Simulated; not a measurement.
# Monolayer ScCl: surface electronic structure

Wanted: the bands by layer, the work function or ionisation potential, and valence spectra of monolayer ScCl.

Calculated with an electronic-structure code; DFT, PBEsol, plane-wave PAW, default files, scalar-relativistic.

**1. Set-up**

The cell holds 4 atoms: 2 Cl and 2 Sc. Cell: a = 3.473 Å, b = 3.473 Å, c = 20.801 Å, α = 90.0°, β = 90.0°, γ = 120.0°. It derives from ScCl. How the cell was made: sheets cut from a layered crystal; 1 sheet. Regions: L1, 1 atom (1 Cl); L2, 1 atom (1 Sc); L3, 1 atom (1 Sc); rest, 1 atom (1 Cl). Vacuum lies along c.

As a file:

```cif
data_structure
_symmetry_space_group_name_H-M 'P 1'
_symmetry_Int_Tables_number 1
_cell_length_a 3.4730
_cell_length_b 3.4730
_cell_length_c 20.8014
_cell_angle_alpha 90.000
_cell_angle_beta 90.000
_cell_angle_gamma 120.000
_cell_volume 217.29
loop_
_atom_site_label
_atom_site_type_symbol
_atom_site_fract_x
_atom_site_fract_y
_atom_site_fract_z
_atom_site_occupancy
Cl1 Cl 0.33333 0.66667 0.63945 1
Sc2 Sc 0.00000 0.00000 0.56039 1
Sc3 Sc 0.66667 0.33333 0.43961 1
Cl4 Cl 0.33333 0.66667 0.36055 1
```

**2. Relaxing the atoms**

The cut or typed positions aren't at rest, and spectra shift with geometry, so the relaxation comes first. A dispersion term is on.

Input file input.yaml:

```yaml
crystal:
  lattice:
    - [3.473, 0.0, 0.0]
    - [-1.7365, 3.007706227, 0.0]
    - [0.0, 0.0, 20.801412]
  atoms:
    - { symbol: Cl, position: [0.333333333, 0.666666667, 0.639447553] }
    - { symbol: Sc, position: [0.0, 0.0, 0.560393032] }
    - { symbol: Sc, position: [0.666666667, 0.333333333, 0.439606968] }
    - { symbol: Cl, position: [0.333333333, 0.666666667, 0.360552447] }
kpoints:
  mp_grid: { grid: [6, 6, 1] }
scf:
  occupations: { method: fermi_dirac, width: 0.02 }
  n_extra_bands: 8
hamiltonian:
  xc: pbesol
  pseudopotentials: { kind: paw }
  dispersion: d3bj
output:
  forces: true
  write_potential: true
  volumetric_format: []
relax:
  f_tol: 0.03
  max_steps: 45
  cell: { fix: [c, alpha, beta] }
```

On the command line:

```console
dft run input.yaml --threads 2 --pin off --max-ram 4096MiB --backend cpu --events-out ev --progress --plain --runs-dir out
```

Numbers of over 12 decimals in the logs are rounded to 6 here.

The log of the run:

```text
scf.n_extra_bands = 8 over 18 filled bands (N_el = 36.0): the run solves 26 bands
Engine: dft, aarch64-unknown-linux-gnu
Pseudopotentials: kind: paw
Pseudopotential: Cl, paw, valence charge 7, recommended cutoff 420 eV (normal), Cl.paw
Pseudopotential: Sc, paw, valence charge 11, recommended cutoff 420 eV (normal), Sc.paw
Functional definition: PBEsol
  exchange = pbesol_x
  correlation = pbesol_c
Crystal: 4 atoms, lattice volume = 217.287 Å³
Basis set: ecut = 420 eV, 4251 PW (Γ), exchange–correlation on 48×48×288 points (8 copies of the dense FFT grid, shifted against one another)
Bands: 26, of which v1, the nominal top of the filled ones, is band 18 counted from 1 (17 counted from 0)
Symmetry: 12 space group operations
Space group: P-3m1 (ITA 164), of the structure as read, at distance tolerance 6.0e-5 Å
k-points: 7 of 36
Non-local potential: Cl, projectors of the file, l = 0: 2, l = 1: 2, l = 2: 2
Non-local potential: Sc, projectors of the file, l = 0: 3, l = 1: 2, l = 2: 3, l = 3: 1
PAW form: soft (Blöchl's): semilocal exchange-correlation on the pseudo side does not see the compensation charge
PAW frozen core: Cl, regenerated for the run's functional, and the local potential with it (the file was generated under x = pbe(κ = 0.804, μ = 0.219515), c = pbe(β = 0.066725))
PAW frozen core: Sc, regenerated for the run's functional, and the local potential with it (the file was generated under x = pbe(κ = 0.804, μ = 0.219515), c = pbe(β = 0.066725))
PAW one-centre angular grid: Cl, 110 points (default); XC on 64 Gauss nodes
PAW one-centre angular grid: Sc, 590 points (default); XC on 64 Gauss nodes
Initial density: superposition of atomic densities (neutral atoms: chi_scale 0, normalization atom), corrected by the library's trained network
Initial wavefunctions: pseudopotential atomic-orbital guess
Functional: x = pbesol(κ = 0.804, μ = 0.123457), c = pbesol(β = 0.046)
SCF iter   1: F=—  HF=-6350.867897 eV  |F-HF|=—  |Δ(HF+E_count)|=         —  Δρ=2.85e-3  dr2=2.03e-2  ethr=1.77e-3  ⟨swp⟩=6.9  Hψ=880  notcnv=0
preconditioner: auto → LDOS  [metal: Δε(μ)=0.004 eV  Ē_g=8.528 eV  σ=0.020 eV  W_gap=0.05  n_scr=12 (ndim 8)  ℏωp=11.3 eV  f_vac=0.569  D(μ)=17.49/eV (n_scr^D=204)  β→1.0]
SCF iter   2: F=—  HF=-6350.864845 eV  |F-HF|=—  |Δ(HF+E_count)|=   3.05e-3  Δρ=1.36e-3  dr2=2.71e-3  ethr=5.65e-5  ⟨swp⟩=3.3  Hψ=409  notcnv=0  defer=13
SCF iter   3: F=—  HF=-6350.865091 eV  |F-HF|=—  |Δ(HF+E_count)|=   2.47e-4  Δρ=4.34e-4  dr2=4.50e-4  ethr=7.53e-6  ⟨swp⟩=2.0  Hψ=324  notcnv=0  defer=13
SCF iter   4: F=—  HF=-6350.865131 eV  |F-HF|=—  |Δ(HF+E_count)|=   3.94e-5  Δρ=2.06e-4  dr2=6.55e-5  ethr=1.25e-6  ⟨swp⟩=2.0  Hψ=270  notcnv=0  defer=13
SCF iter   5: F=—  HF=-6350.865311 eV  |F-HF|=—  |Δ(HF+E_count)|=   1.80e-4  Δρ=9.90e-5  dr2=1.56e-5  ethr=1.82e-7  ⟨swp⟩=2.0  Hψ=268  notcnv=0  defer=13
SCF iter   6: F=—  HF=-6350.865338 eV  |F-HF|=—  |Δ(HF+E_count)|=   2.69e-5  Δρ=3.36e-5  dr2=1.33e-6  ethr=4.34e-8  ⟨swp⟩=2.1  Hψ=224  notcnv=0  defer=13
SCF iter   7: F=—  HF=-6350.865342 eV  |F-HF|=—  |Δ(HF+E_count)|=   4.60e-6  Δρ=1.57e-5  dr2=4.84e-7  ethr=3.70e-9  ⟨swp⟩=2.0  Hψ=234  notcnv=0  defer=13
SCF iter   8: F=-6350.865344 eV  HF=-6350.865343 eV  |F-HF|=9.77e-7  |Δ(HF+E_count)|=   7.16e-7  Δρ=8.49e-6  dr2=8.28e-8  ethr=2.78e-10  ⟨swp⟩=8.0  Hψ=1186  notcnv=0
SCF 1 converged in 8 iterations: F = -6350.865344 eV  dr2 = 8.28e-8
  greatest PAW one-centre occupation: 0.998 electrons in one spin orbital (limit 2), on the Sc atom at site 2 (counted from 0), in its partial waves of l = 0
relax step   1: F+E_penalty+E_count = -6350.86534402 eV  Δ(F+E_penalty+E_count) = +0.000e0 eV  max|allowed force component| = 4.638e-1 eV/Å  Δτ_max = 0.0000 Å  P = -1.295 GPa  Ω = 217.287 Å³  fix = [c, alpha, beta]  reactions: c -1.274 GPa  (8 SCF iters, dr2 threshold 1.00e-7 eV, accepted)
Crystal: 4 atoms, lattice volume = 209.027 Å³
Basis set: ecut = 420 eV, 4089 PW (Γ), exchange–correlation on 48×48×288 points (8 copies of the dense FFT grid, shifted against one another)
Initial density: handed on by an earlier stage of this run
Initial wavefunctions: those handed on with the density
iter 1 solved again at ethr=8.06e-4 eV; its pass at ethr=3.10e-3 eV (dr2=2.90e-1 eV) is discarded
SCF iter   1: F=—  HF=-6350.797381 eV  |F-HF|=—  |Δ(HF+E_count)|=         —  Δρ=6.93e-3  dr2=2.93e-1  ethr=8.06e-4  ⟨swp⟩=1.4  Hψ=1083  notcnv=0
preconditioner: auto → LDOS  [metal: Δε(μ)=0.025 eV  Ē_g=8.652 eV  σ=0.020 eV  W_gap=0.31  n_scr=12 (ndim 8)  ℏωp=11.5 eV  f_vac=0.587  D(μ)=12.82/eV (n_scr^D=124)  β→1.0]
SCF iter   2: F=—  HF=-6350.761122 eV  |F-HF|=—  |Δ(HF+E_count)|=   3.63e-2  Δρ=3.89e-3  dr2=6.08e-2  ethr=8.06e-4  ⟨swp⟩=2.0  Hψ=294  notcnv=0
SCF iter   3: F=—  HF=-6350.750985 eV  |F-HF|=—  |Δ(HF+E_count)|=   1.01e-2  Δρ=2.19e-3  dr2=3.50e-2  ethr=1.69e-4  ⟨swp⟩=2.0  Hψ=329  notcnv=0  defer=9
SCF iter   4: F=—  HF=-6350.746924 eV  |F-HF|=—  |Δ(HF+E_count)|=   4.06e-3  Δρ=1.23e-3  dr2=1.30e-2  ethr=9.73e-5  ⟨swp⟩=2.0  Hψ=221  notcnv=0  defer=9
SCF iter   5: F=—  HF=-6350.745078 eV  |F-HF|=—  |Δ(HF+E_count)|=   1.85e-3  Δρ=3.42e-4  dr2=9.02e-4  ethr=3.60e-5  ⟨swp⟩=2.0  Hψ=264  notcnv=0  defer=11
SCF iter   6: F=—  HF=-6350.744978 eV  |F-HF|=—  |Δ(HF+E_count)|=   1.00e-4  Δρ=1.37e-4  dr2=2.75e-5  ethr=2.51e-6  ⟨swp⟩=2.0  Hψ=230  notcnv=0  defer=11
SCF iter   7: F=—  HF=-6350.745128 eV  |F-HF|=—  |Δ(HF+E_count)|=   1.50e-4  Δρ=6.43e-5  dr2=5.42e-6  ethr=7.65e-8  ⟨swp⟩=2.1  Hψ=265  notcnv=0  defer=11
SCF iter   8: F=—  HF=-6350.745142 eV  |F-HF|=—  |Δ(HF+E_count)|=   1.35e-5  Δρ=3.12e-5  dr2=7.93e-7  ethr=1.51e-8  ⟨swp⟩=2.1  Hψ=264  notcnv=0  defer=11
SCF iter   9: F=-6350.745150 eV  HF=-6350.745149 eV  |F-HF|=1.56e-6  |Δ(HF+E_count)|=   7.30e-6  Δρ=1.02e-5  dr2=9.95e-8  ethr=1.11e-9  ⟨swp⟩=10.0  Hψ=1185  notcnv=0
SCF 2 converged in 9 iterations: F = -6350.745150 eV  dr2 = 9.95e-8
relax step   2: F+E_penalty+E_count = -6350.74515040 eV  Δ(F+E_penalty+E_count) = +1.202e-1 eV  max|allowed force component| = 1.316e0 eV/Å  Δτ_max = 0.1781 Å  P = +1.130 GPa  Ω = 209.027 Å³  energy of the carried Pulay correction = +1.514e-4 eV  fix = [c, alpha, beta]  (9 SCF iters, dr2 threshold 4.00e-7 eV, rejected (line search))
Crystal: 4 atoms, lattice volume = 209.810 Å³
iter 1 solved again at ethr=2.91e-4 eV; its pass at ethr=3.10e-3 eV (dr2=1.05e-1 eV) is discarded
SCF iter   1: F=—  HF=-6350.935439 eV  |F-HF|=—  |Δ(HF+E_count)|=         —  Δρ=4.91e-3  dr2=9.94e-2  ethr=2.91e-4  ⟨swp⟩=2.1  Hψ=978  notcnv=0
preconditioner: auto → LDOS  [metal: Δε(μ)=0.035 eV  Ē_g=9.058 eV  σ=0.020 eV  W_gap=0.41  n_scr=12 (ndim 8)  ℏωp=11.5 eV  f_vac=0.571  D(μ)=15.83/eV (n_scr^D=168)  β→1.0]
SCF iter   2: F=—  HF=-6350.922382 eV  |F-HF|=—  |Δ(HF+E_count)|=   1.31e-2  Δρ=1.98e-3  dr2=2.96e-2  ethr=2.76e-4  ⟨swp⟩=2.3  Hψ=285  notcnv=0
SCF iter   3: F=—  HF=-6350.920552 eV  |F-HF|=—  |Δ(HF+E_count)|=   1.83e-3  Δρ=1.77e-3  dr2=1.45e-2  ethr=8.22e-5  ⟨swp⟩=2.7  Hψ=335  notcnv=0
SCF iter   4: F=—  HF=-6350.918867 eV  |F-HF|=—  |Δ(HF+E_count)|=   1.69e-3  Δρ=7.46e-4  dr2=3.39e-3  ethr=4.03e-5  ⟨swp⟩=2.9  Hψ=338  notcnv=0  defer=3
SCF iter   5: F=—  HF=-6350.918456 eV  |F-HF|=—  |Δ(HF+E_count)|=   4.11e-4  Δρ=2.99e-4  dr2=1.96e-4  ethr=9.42e-6  ⟨swp⟩=2.0  Hψ=302  notcnv=0  defer=11
SCF iter   6: F=—  HF=-6350.918460 eV  |F-HF|=—  |Δ(HF+E_count)|=   4.36e-6  Δρ=1.46e-4  dr2=3.11e-5  ethr=5.43e-7  ⟨swp⟩=2.6  Hψ=304  notcnv=0  defer=11
SCF iter   7: F=—  HF=-6350.918506 eV  |F-HF|=—  |Δ(HF+E_count)|=   4.58e-5  Δρ=8.16e-5  dr2=1.08e-5  ethr=8.63e-8  ⟨swp⟩=2.0  Hψ=220  notcnv=0  defer=11
SCF iter   8: F=—  HF=-6350.918513 eV  |F-HF|=—  |Δ(HF+E_count)|=   7.33e-6  Δρ=4.14e-5  dr2=1.92e-6  ethr=3.01e-8  ⟨swp⟩=2.0  Hψ=222  notcnv=0  defer=11
SCF iter   9: F=—  HF=-6350.918616 eV  |F-HF|=—  |Δ(HF+E_count)|=   1.03e-4  Δρ=1.74e-5  dr2=3.60e-7  ethr=5.33e-9  ⟨swp⟩=2.1  Hψ=225  notcnv=0  defer=11
SCF iter  10: F=—  HF=-6350.918618 eV  |F-HF|=—  |Δ(HF+E_count)|=   1.88e-6  Δρ=6.27e-6  dr2=4.32e-8  ethr=9.99e-10  ⟨swp⟩=2.1  Hψ=214  notcnv=0  defer=11
SCF iter  11: F=—  HF=-6350.918618 eV  |F-HF|=—  |Δ(HF+E_count)|=   4.27e-7  Δρ=1.97e-6  dr2=3.25e-9  ethr=1.20e-10  ⟨swp⟩=2.6  Hψ=238  notcnv=0  defer=11
SCF iter  12: F=—  HF=-6350.918618 eV  |F-HF|=—  |Δ(HF+E_count)|=   6.86e-8  Δρ=6.63e-7  dr2=2.93e-10  ethr=9.02e-12  ⟨swp⟩=2.7  Hψ=278  notcnv=0  defer=11
SCF iter  13: F=—  HF=-6350.918618 eV  |F-HF|=—  |Δ(HF+E_count)|=   1.70e-8  Δρ=2.74e-7  dr2=7.94e-11  ethr=1.00e-12  ⟨swp⟩=2.1  Hψ=273  notcnv=0  defer=11
SCF iter  14: F=-6350.918618 eV  HF=-6350.918618 eV  |F-HF|=1.68e-9  |Δ(HF+E_count)|=   5.54e-9  Δρ=9.86e-8  dr2=9.28e-12  ethr=1.00e-12  ⟨swp⟩=7.0  Hψ=815  notcnv=0
SCF 3 converged in 14 iterations: F = -6350.918618 eV  dr2 = 9.28e-12
relax step   3: F+E_penalty+E_count = -6350.91861809 eV  Δ(F+E_penalty+E_count) = -5.327e-2 eV  max|allowed force component| = 1.020e-1 eV/Å  Δτ_max = 0.0393 Å  P = -0.128 GPa  Ω = 209.810 Å³  energy of the carried Pulay correction = +1.368e-4 eV  fix = [c, alpha, beta]  reactions: c -0.122 GPa  (14 SCF iters, accepted)
[...]
relax step   4: F+E_penalty+E_count = -6350.91955162 eV  Δ(F+E_penalty+E_count) = -9.335e-4 eV  max|allowed force component| = 7.051e-3 eV/Å  Δτ_max = 0.0053 Å  P = +0.019 GPa  Ω = 209.229 Å³  energy of the carried Pulay correction = +1.477e-4 eV  fix = [c, alpha, beta]  reactions: c +0.011 GPa  (6 SCF iters, dr2 threshold 4.00e-7 eV, accepted)
Initial wavefunctions: pseudopotential atomic-orbital guess (no wavefunctions were taken with the density)
iter 1 solved again at ethr=2.45e-7 eV; its pass at ethr=3.10e-3 eV (dr2=8.82e-5 eV) is discarded
SCF iter   1: F=—  HF=-6350.919396 eV  |F-HF|=—  |Δ(HF+E_count)|=         —  Δρ=2.38e-5  dr2=3.73e-7  ethr=2.45e-7  ⟨swp⟩=4.4  Hψ=1461  notcnv=0
preconditioner: auto → LDOS  [metal: Δε(μ)=0.019 eV  Ē_g=8.907 eV  σ=0.020 eV  W_gap=0.24  n_scr=12 (ndim 8)  ℏωp=11.5 eV  f_vac=0.573  D(μ)=15.17/eV (n_scr^D=136)  β→1.0]
SCF iter   2: F=—  HF=-6350.919397 eV  |F-HF|=—  |Δ(HF+E_count)|=   1.27e-6  Δρ=9.43e-6  dr2=9.89e-8  ethr=1.04e-9  ⟨swp⟩=2.1  Hψ=308  notcnv=0
SCF iter   3: F=—  HF=-6350.919398 eV  |F-HF|=—  |Δ(HF+E_count)|=   5.80e-7  Δρ=6.21e-6  dr2=5.90e-8  ethr=2.75e-10  ⟨swp⟩=2.0  Hψ=295  notcnv=0
SCF iter   4: F=—  HF=-6350.919398 eV  |F-HF|=—  |Δ(HF+E_count)|=   2.84e-7  Δρ=3.02e-6  dr2=1.57e-8  ethr=1.64e-10  ⟨swp⟩=2.0  Hψ=291  notcnv=0
SCF iter   5: F=—  HF=-6350.919398 eV  |F-HF|=—  |Δ(HF+E_count)|=   1.08e-7  Δρ=9.28e-7  dr2=1.92e-9  ethr=4.35e-11  ⟨swp⟩=2.3  Hψ=258  notcnv=0
SCF iter   6: F=—  HF=-6350.919398 eV  |F-HF|=—  |Δ(HF+E_count)|=   2.32e-8  Δρ=4.82e-7  dr2=6.57e-10  ethr=5.34e-12  ⟨swp⟩=2.0  Hψ=247  notcnv=0
SCF iter   7: F=—  HF=-6350.919398 eV  |F-HF|=—  |Δ(HF+E_count)|=   1.11e-8  Δρ=2.39e-7  dr2=8.35e-11  ethr=1.82e-12  ⟨swp⟩=2.0  Hψ=233  notcnv=0
SCF iter   8: F=-6350.919398 eV  HF=-6350.919398 eV  |F-HF|=2.00e-9  |Δ(HF+E_count)|=   2.50e-9  Δρ=9.27e-8  dr2=6.83e-12  ethr=1.00e-12  ⟨swp⟩=7.3  Hψ=848  notcnv=0
SCF 5 converged in 8 iterations: F = -6350.919398 eV  dr2 = 6.83e-12
relax step   5: F+E_penalty+E_count = -6350.91939799 eV  Δ(F+E_penalty+E_count) = +1.536e-4 eV  max|allowed force component| = 6.994e-3 eV/Å  Δτ_max = 0.0000 Å  P = +0.019 GPa  Ω = 209.229 Å³  fix = [c, alpha, beta]  reactions: c +0.012 GPa  stress off target by 2.31e-2 GPa on what of the cell is left free  SCF on the basis re-selected at this cell (its energy is not comparable with the rows above)  (8 SCF iters)
basis re-selected at this cell: Δ(F+E_penalty+E_count) = +1.536e-4 eV, ΔP = +0.000 GPa vs the last step (what re-selecting the basis moved, of the pressure what is left beyond the Pulay correction that the steps carried, after the strain that the cell walked since its last selection, with what the two solves' SCF thresholds leave and, on support functions, any second-order correction that the steps lacked; it is no m [...]
SCF converged after 8 iterations
Free energy (F): -6350.919398 eV
Harris-Foulkes:  -6350.919398 eV  (|F-HF|=2.00e-9)
Internal energy: -6350.900582 eV  (E = F + TS)
E sigma→0 (E₀):  -6350.909990 eV
Entropy (-TS):   -0.018816 eV (-4.704 meV/atom)
Fermi energy:    0.758588 eV
--- Per-component energies (eV) ---
  E_band       = -635.469704
  E_kinetic    = 846.726795
  E_local      = -19272.473328  (includes V_loc(G=0)·N_el)
  E_nonlocal   = 224.908910
  E_hartree    = 9146.447670
  E_xc         = -419.947179
  E_vxc        = -501.614849  (∫ρ·V_xc dr)
  E_paw        = -3147.376635  (= ΣΔE_a)
  E_vpaw       = -225.912725  (= ΣTr[D̂ρ^β])
  E_aug_tail   = 0.000208  (compensation charges beyond the density's cutoff)
  E_ewald      = 6271.256706
  E_disp       = -0.858643  (pairwise vdW)
  E_core_change = 0.414914  (= ΣΔE_core)
  E_smearing   = -0.018816  (= −TS)
  E_closure    = -0.000000  (closes the sum)
  Σ components = -6350.919398   (vs F -6350.919398, Δ=0.00e0)
--- Forces (eV/Å), atoms counted from 1 ---
  atom   1  Cl     0.00000000    -0.00000000     0.00137198
  atom   2  Sc    -0.00000000     0.00000000     0.00699413
  atom   3  Sc     0.00000000    -0.00000000    -0.00699413
  atom   4  Cl     0.00000000     0.00000000    -0.00137198
  max |Σ_I F_I| component: 2.31e-18 eV/Å
--- Stress (GPa, compression-positive) ---
        0.023059       0.000000      -0.000000
        0.000000       0.023059      -0.000000
       -0.000000      -0.000000       0.011871
  P = ⅓ Tr σ = 0.0193 GPa (0.193 kbar)
--- Band table (eV; the first three rows and the last of 7) ---
  k-point 0: bands = [... 14 lower, -3.0022, -3.0022, -1.1678, 0.8287, 2.2837, 2.2837, 2.3704, 2.8299, ... 4 higher]
  k-point 1: bands = [... 14 lower, -3.1773, -3.1467, -0.8958, 0.8201, 1.7406, 2.3982, 2.4031, 2.8286, ... 4 higher]
  k-point 2: bands = [... 14 lower, -3.4494, -3.4263, -0.4146, 0.6728, 1.0263, 1.9867, 2.7773, 3.5550, ... 4 higher]
  k-point 6: bands = [... 14 lower, -4.1450, -4.1054, 0.3854, 0.7207, 0.7207, 3.0441, 3.0441, 3.2800, ... 4 higher]
--- Relaxed structure (4 steps of the walk, 3 accepted, 1 SCFs on fresh bases) ---
  F+E_penalty+E_count = -6350.91939799 eV   max|allowed force component| = 6.994e-3 eV/Å   (the final SCF, on the basis selected at the relaxed cell)
  cell:  # Å, volume = 209.2286 Å³
    - [3.407994, 0.0, 0]
    - [-1.703997, 2.951409, 0]
    - [0, 0, 20.801412]
  atoms:
    - { symbol: Cl, position: [0.333333, 0.666667, 0.637303] }
    - { symbol: Sc, position: [4.524973235019596e-18, 1.3877787807814457e-17, 0.560262] }
    - { symbol: Sc, position: [0.666667, 0.333333, 0.439738] }
    - { symbol: Cl, position: [0.333333, 0.666667, 0.362697] }
```

Wall time 6.9 s (2 threads of Arm Neoverse V2, shared host); peak memory 0.45 GiB.

Relaxation path:

```csv
step,energy less that of the first step (eV),largest force component (eV/Å),pressure (GPa),volume (Å³)
1,0.0000,0.4638,-1.30,217.29
2,0.1202,1.3160,1.13,209.03
3,-0.0533,0.1020,-0.13,209.81
4,-0.0542,0.0071,0.02,209.23
5*,-0.0541,0.0070,0.02,209.23
```

Relaxation steps marked * repeat the geometry before them on a plane-wave basis chosen anew for their cell, so energy and pressure can jump there. Relaxation step 2 was tried and not accepted.

Forces are held to the 12 operations that the run works with; a distortion that breaks them can't arise in this run.

```csv
cell as run,before,after,change
a (Å),3.473,3.408,-1.9 %
b (Å),3.473,3.408,-1.9 %
```

The atoms that moved most (Å, along periodic axes as changes of fractional coordinates times the final cell, across vacuum about the mean position):

```csv
atom,dx,dy,dz,length
Cl4,0.000,0.000,0.045,0.045
Cl1,0.000,0.000,-0.045,0.045
```

The relaxed structure:

```xyz
4
Lattice="3.4080 0.0000 0.0000 -1.7040 2.9514 0.0000 0.0000 0.0000 20.8014" Properties=species:S:1:pos:R:3
Cl    0.0000    1.9676   13.2568
Sc    0.0000    0.0000   11.6542
Sc    1.7040    0.9838    9.1472
Cl    0.0000    1.9676    7.5446
```

Numbers from this step:

* free energy: -6350.9194 eV
* energy at zero smearing: -6350.9100 eV
* smearing term TS: 0.01882 eV
* Fermi energy: 0.7586 eV
* symmetry operations: 12
* pressure: 0.01933 GPa
* work function, upper face: 4.516 eV
* work function, lower face: 4.516 eV

The relaxation ends with a largest force component of 0.0070 eV/Å.

(Part 1 of 4 ends here.)

[Logs are printed without paths, hosts, clocks, repeated set-up lines and the standing remarks that a program may print on its own settings, such as how far it seeks lower states.]

[Hosts, paths, dates, database ids (printed as entryN), source tags and the programs' standing remarks are cut or masked in the printed files.]

[Maps of the electrostatic potential energy from the program leave out the sawtooth potential of an applied field or a dipole correction, so their vacuum need not be flat; work functions include it.]
